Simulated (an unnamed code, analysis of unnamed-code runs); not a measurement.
**Charge state +2 of V_N in BN (F-43m)**

How does the lattice of BN (F-43m) respond to V_N at charge +2, and which states lie at the filling edge? The model is a cell of 216 host atoms with 1 N taken out.

Program: the unnamed code. Level of theory: plane-wave PAW DFT, LDA; relaxation and single points of a defect supercell at fixed charge in a uniform background. Results are calculated unless marked as measured.

## (1) Set-up

The cell holds 215 atoms: 108 B and 107 N. Its edges and angles: a = 10.742 Å, b = 10.742 Å, c = 10.742 Å, α = 90.0°, β = 90.0°, γ = 90.0°. It derives from BN (space group F-43m). Nearest the centre at fractional (0.417, 0.417, 0.583): B115 at 1.55 Å, B107 at 1.55 Å, B106 at 1.55 Å, B112 at 1.55 Å, N117 at 2.53 Å, N118 at 2.53 Å, N47 at 2.53 Å, N94 at 2.53 Å. The cell carries charge +2.

Known beforehand: the electronic dielectric constant, 4.61, and the static one, 6.79, computed on the host (DFPT, PBEsol, on the LDA cell), and a cell off the functional's own equilibrium shifts the ionic part.

The cell's shortest repeat is 10.7 Å.

The total moment is held at 1 μB.

## (2) Relaxation, LDA

Random displacements of about 0.05 Å break the site symmetry at the start, so that the relaxation can reach a distorted minimum if there is one. Forces are taken at the zone centre alone. The cell holds 2 electrons fewer than the neutral one, with a uniform background that keeps it neutral on the whole. The electron count is odd, so at least one spin is unpaired; this run locks the moment at 1 μB.

qp2_M1.relax_smeared/input.yaml reads:

```yaml
crystal:
  lattice:
    - [3.58056139, 0.0, 0.0]
    - [0.0, 0.0, -3.58056139]
    - [0.0, 3.58056139, 0.0]
  atoms:
    - { symbol: B, position: [0.0, 0.0, 0.0] }
    - { symbol: B, position: [0.0, 0.5, 0.5] }
    - { symbol: B, position: [0.5, 0.0, 0.5] }
    - { symbol: B, position: [0.5, 0.5, 0.0] }
    - { symbol: "N", position: [0.25, 0.25, 0.75] }
    - { symbol: "N", position: [0.25, 0.75, 0.25] }
    - { symbol: "N", position: [0.75, 0.25, 0.25] }
    - { symbol: "N", position: [0.75, 0.75, 0.75] }
  supercell: [3, 3, 3]
  defects: [{ vacancy: 108 }]
total_charge: 2
basis:
  ecutwfc: 420
  xc_grid: 2
hamiltonian:
  xc: lda
kpoints:
  mp_grid: { grid: [1, 1, 1] }
magnetization:
  spin_polarized: true
  initial_magnetization: 1
  spin_locking: { lock_magnetization: hard }
scf:
  occupations: { method: fermi_dirac, width: 0.01 }
  max_iter: 80
output:
  forces: true
  charged_corrections: { epsilon: 4.61, static_epsilon: 6.79 }
relax:
  f_tol: 0.01
  max_steps: 80
  random_displacement: { amplitude: 0.05, seed: 7966 }
checkpoint:
  write: "../qp2_M1.relax_smeared.run"
  compress: false
  write_wavefunctions: true
  write_every: 100000
```

Run with:

```console
$ dft run input.yaml --threads 12 --pin off --max-ram 56524MiB --backend cuda --events-out ev --progress --plain --runs-dir out
```

The log of the run:

```text
Engine: dft, aarch64-unknown-linux-gnu
[...]
Pseudopotential: B, paw, valence charge 3, recommended cutoff 420 eV (normal), B.paw
Pseudopotential: N, paw, valence charge 5, recommended cutoff 420 eV (normal), N.paw
Functional definition: SPW92
[...]
Crystal: 215 atoms, lattice volume = 1239.416 Å³
Basis set: ecut = 420 eV, 24207 PW (Γ), exchange–correlation on 144×144×144 points (8 copies of the dense FFT grid, shifted against one another)
Bands: 644, of which v1, the nominal top of the filled ones, is band 429 counted from 1 (428 counted from 0)
[...]
k-points: 1
[...]
Functional: x = slater, c = lda
[...]
preconditioner: auto → Kerker (q_TF=auto, 2.566 Å⁻¹)  [metal: Δε(μ)=0.021 eV  Ē_g=17.961 eV  σ=0.010 eV  W_gap=0.49  n_scr=364 (ndim 8)  ℏωp=30.9 eV  f_vac=0.000  D(μ)=38.16/eV (n_scr^D=256)]
spin=Collinear: Kerker preconditioning applied to the charge; magnetization (m = ρ↑ − ρ↓) channel mixes plain (no charge-response kernel on spin).
[...]
SCF 1 converged in 13 iterations: F = -56492.580271 eV  dr2 = 1.42e-6
[...]
relax step   1: F+E_penalty+E_count = -56492.58027135 eV  Δ(F+E_penalty+E_count) = +0.000e0 eV  max|allowed force component| = 3.305e0 eV/Å  Δτ_max = 0.0000 Å  (13 SCF iters, dr2 threshold 2.50e-6 eV, [...]
[...]
SCF 2 converged in 8 iterations: F = -56500.379000 eV  dr2 = 4.26e-5
[...]
relax step   3: F+E_penalty+E_count = -56502.75721060 eV  Δ(F+E_penalty+E_count) = -2.378e0 eV  max|allowed force component| = 8.266e-2 eV/Å  Δτ_max = 0.0542 Å  (5 SCF iters, dr2 threshold 1.00e-4 eV, [...]
[...]
SCF 9 converged in 5 iterations: F = -56502.761640 eV  dr2 = 4.62e-9
[...]
SCF 12 converged in 5 iterations: F = -56502.762039 eV  dr2 = 5.08e-9
[...]
SCF converged after 5 iterations
[...]
```

Elapsed: 16 s, on 1 × NVIDIA GB200 with 12 threads of Arm Neoverse V2, shared host; peak memory 2.1 GiB; 69 s of CPU time.

The steps of the relaxation:

```tsv
step	energy less that of the first step (eV)	largest force component (eV/Å)
1	0.0000	3.3051
2	-7.7987	1.7362
3	-10.1769	0.0827
4	-10.1788	0.0743
5	-10.1812	0.0199
6	-10.1810	0.0297
7	-10.1812	0.0199
8	-10.1810	0.0296
9	-10.1814	0.0171
10	-10.1773	0.0445
11	-10.1817	0.0120
12	-10.1818	0.0062
```

Relaxation steps 6, 8, 10 were tried and not accepted.

The atoms that moved most (Å, from the sites as typed, ahead of the random displacement):

```tsv
atom	dx	dy	dz	length
B112	-0.052	0.052	0.052	0.090
B107	0.052	-0.052	0.052	0.090
B115	0.052	0.052	-0.052	0.090
B106	-0.051	-0.051	-0.052	0.089
N40	0.014	0.001	0.013	0.019
N39	0.013	0.013	0.001	0.019
N117	0.000	-0.013	0.014	0.019
N109	0.001	0.013	0.013	0.019
```

The largest force component ends at 0.0062 eV/Å, within the tolerance of 0.01 eV/Å. The energy fell by 10.18 eV, counted from the randomly displaced start.

The atoms nearest to the centre after the run:

```tsv
atom	distance (Å)
B112	1.640
B106	1.640
B115	1.641
B107	1.641
N47	2.512
N16	2.512
N40	2.513
N117	2.513
N39	2.513
N94	2.513
N86	2.513
N111	2.514
N109	2.514
N118	2.514
N88	2.514
N110	2.514
```

## (3) Single point on the relaxed structure

This run also reports how far each state near the gap is spread, and the spin density at the nuclei.

qp2_M1.point/input.yaml reads:

```yaml
crystal:
  checkpoint: "../qp2_M1.relax_smeared.run"
  host: checkpoint
total_charge: 2
basis:
  ecutwfc: 420
  xc_grid: 2
hamiltonian:
  xc: lda
kpoints:
  mp_grid: { grid: [1, 1, 1] }
magnetization:
  spin_polarized: true
  initial_magnetization: 1
  spin_locking: { lock_magnetization: hard }
scf:
  occupations: { method: fermi_dirac, width: 0.01 }
  max_iter: 80
output:
  forces: true
  eigenvalues: true
  charged_corrections:
    epsilon: 4.61
    static_epsilon: 6.79
    defect_position: [0.416667, 0.416667, 0.583333]
  eigenstates: { localisation: true }
  populations: true
  efg: {}
  band_densities: [{ bands: [v1, v1] }, { bands: [c1, c1] }]
  write_density: true
  write_potential: true
  volumetric_format: npy
  elf: true
checkpoint:
  write: "../qp2_M1.point.run"
  compress: false
  write_wavefunctions: false
  write_every: 100000
```

The log of the run:

```text
Warning: the atoms were moved onto the symmetric positions of the space group found under crystal.symmetry.tolerance 1.0e-5 (fractional; no operation is sought that the atoms, as they stand in a round [...]
[...]
SCF 1 converged in 13 iterations: F = -56502.762042 eV  dr2 = 3.62e-11
[...]
SCF converged after 13 iterations
[...]
spilling = 0.003436 (of n_electrons = 857.000000)
--- Band densities, each state counted as filled ---
[...]
```

The job ended after 7.5 s (1 × NVIDIA GB200 with 12 threads; peak memory 1.8 GiB; 49 s of CPU time).

States next to the filling edge at the first k-point, on the run's own zero (eigenstates.tsv). The participation number counts the atoms that a state is spread over, of 215; bands count from 0.

```tsv
spin	band	energy (eV)	occupation	participation	largest share on	share
down	422	10.459	1.00	112.5	N45	0.02
down	423	10.459	1.00	115.4	N207	0.03
down	424	10.460	1.00	115.7	N125	0.02
down	425	11.124	1.00	14.1	B107	0.13
down	426	11.234	0.96	151.7	N96	0.01
down	427	11.236	0.95	151.7	N141	0.01
down	428	11.291	0.08	150.2	N48	0.01
down	429	15.644	0.00	6.0	B107	0.37
down	430	15.644	0.00	5.9	B112	0.28
down	431	15.649	0.00	5.2	B106	0.41
down	432	15.768	0.00	204.0	B105	0.01
up	423	10.443	1.00	115.6	N207	0.03
up	424	10.444	1.00	115.8	N125	0.02
up	425	11.118	1.00	14.0	B107	0.13
up	426	11.225	1.00	151.6	N96	0.01
up	427	11.227	1.00	151.6	N141	0.01
up	428	11.265	1.00	150.3	N48	0.01
up	429	15.640	0.00	5.3	B106	0.41
up	430	15.641	0.00	5.6	B107	0.39
up	431	15.641	0.00	5.9	B112	0.28
up	432	15.764	0.00	204.0	B83	0.01
up	433	15.764	0.00	204.0	B105	0.01
```

The atoms' spheres hold 0.72 of the 1 μB, none over 0.01 μB.

Isotropic hyperfine couplings from the contact spin densities (Fermi contact term with core polarisation, no dipolar part), the largest:

```tsv
atom	isotope	distance from the centre (Å)	contact spin density (e/Å³)	A (MHz)
B106	11B	1.64	0.00998	2.1
B28	11B	5.29	-0.00590	-1.3
B67	11B	4.65	-0.00590	-1.3
B120	11B	5.29	-0.00590	-1.3
B11	11B	5.29	-0.00587	-1.2
B81	11B	5.30	-0.00587	-1.2
B179	11B	5.30	-0.00587	-1.2
B202	11B	5.30	-0.00587	-1.2
B12	11B	4.65	-0.00585	-1.2
B200	11B	4.65	-0.00585	-1.2
```

From the caveats of place-levels on the LDA run of this state at the zone centre alone, each cut to its opening words:

- charge +2 (1 μB): it parts from the run at its places by a charge that spreads by about 4 Å along one vector (1.9 Å or more is wide), by its potential at epsilon 4.61, taken for [...]
- charge +2 (1 μB): its only k-point is the zone centre, where a defect's energies can be off by tenths of an eV or more
- charge +2 (1 μB): a band-filling correction moves a carrier to the host's band edge, which changes its energy by -0.573 eV

## (4) What came out

```
charge                                                                 : +2
total moment                                                           : 1.00 μB, locked in the input
energy gained in the first finished relaxation of this state as set up : 10.18 eV, from the randomly displaced start
largest displacement from the ideal sites                              : 0.09 Å
atoms nearest to the centre                                            : B 1.64, B 1.64, B 1.64, B 1.64, N 2.51, N 2.51, N 2.51, N 2.51, N 2.51, N 2.51, N 2.51, N 2.51, N 2.51, N 2.51 Å
states at the filling edge                                             : filled in part
```

**Reading.** At charge +2 the cell relaxes by 10.18 eV from its start (a figure that depends in part on that start) in its first finished relaxation; after the last one (LDA) atoms stand up to 0.09 Å from the ideal sites. place-levels (LDA) holds charge +2 at 1 μB, and puts (+2/+1) at -0.01 eV (with band filling) above the valence top, with a gap of 4.39 eV. The energy fell by 10.182 eV from the randomly displaced start; against the sites as typed, B112 ends farthest off, by 0.09 Å. Against a neutral run at the same places, place-levels reads the difference in charge as wide (3.95 Å where it is widest against the cell, wide from 1.86 Å); the carrier so read can be that of either run. Under LDA at the zone centre alone, some levels at the filling edge are filled in part, under a smearing of 0.01 eV. Under LDA at the zone centre alone, the place-levels run that reads this state adds a band-filling term of -0.57 eV, which it does where it finds carriers beyond a band edge of the host. Under LDA the spin or a carrier reads as spread out; as far as it is, those hyperfine couplings shrink as the cell grows and aren't those of a centre alone. What this leaves open: LDA makes the gap too small and tends to spread out bound carriers.

[Logs are printed without paths, hosts, clocks, repeated set-up lines and the standing remarks that a program may print on its own settings, such as how far it seeks lower states.]

[Hosts, paths, dates, database ids (printed as entryN), source tags and the programs' standing remarks are cut or masked in the printed files.]

[A defect's name tells the site on which it was built; relaxed atoms can leave that site.]

[For some hosts the program warned that the k-mesh of the response run may be too coarse for force constants and the static dielectric constant; such warnings are not shown here.]
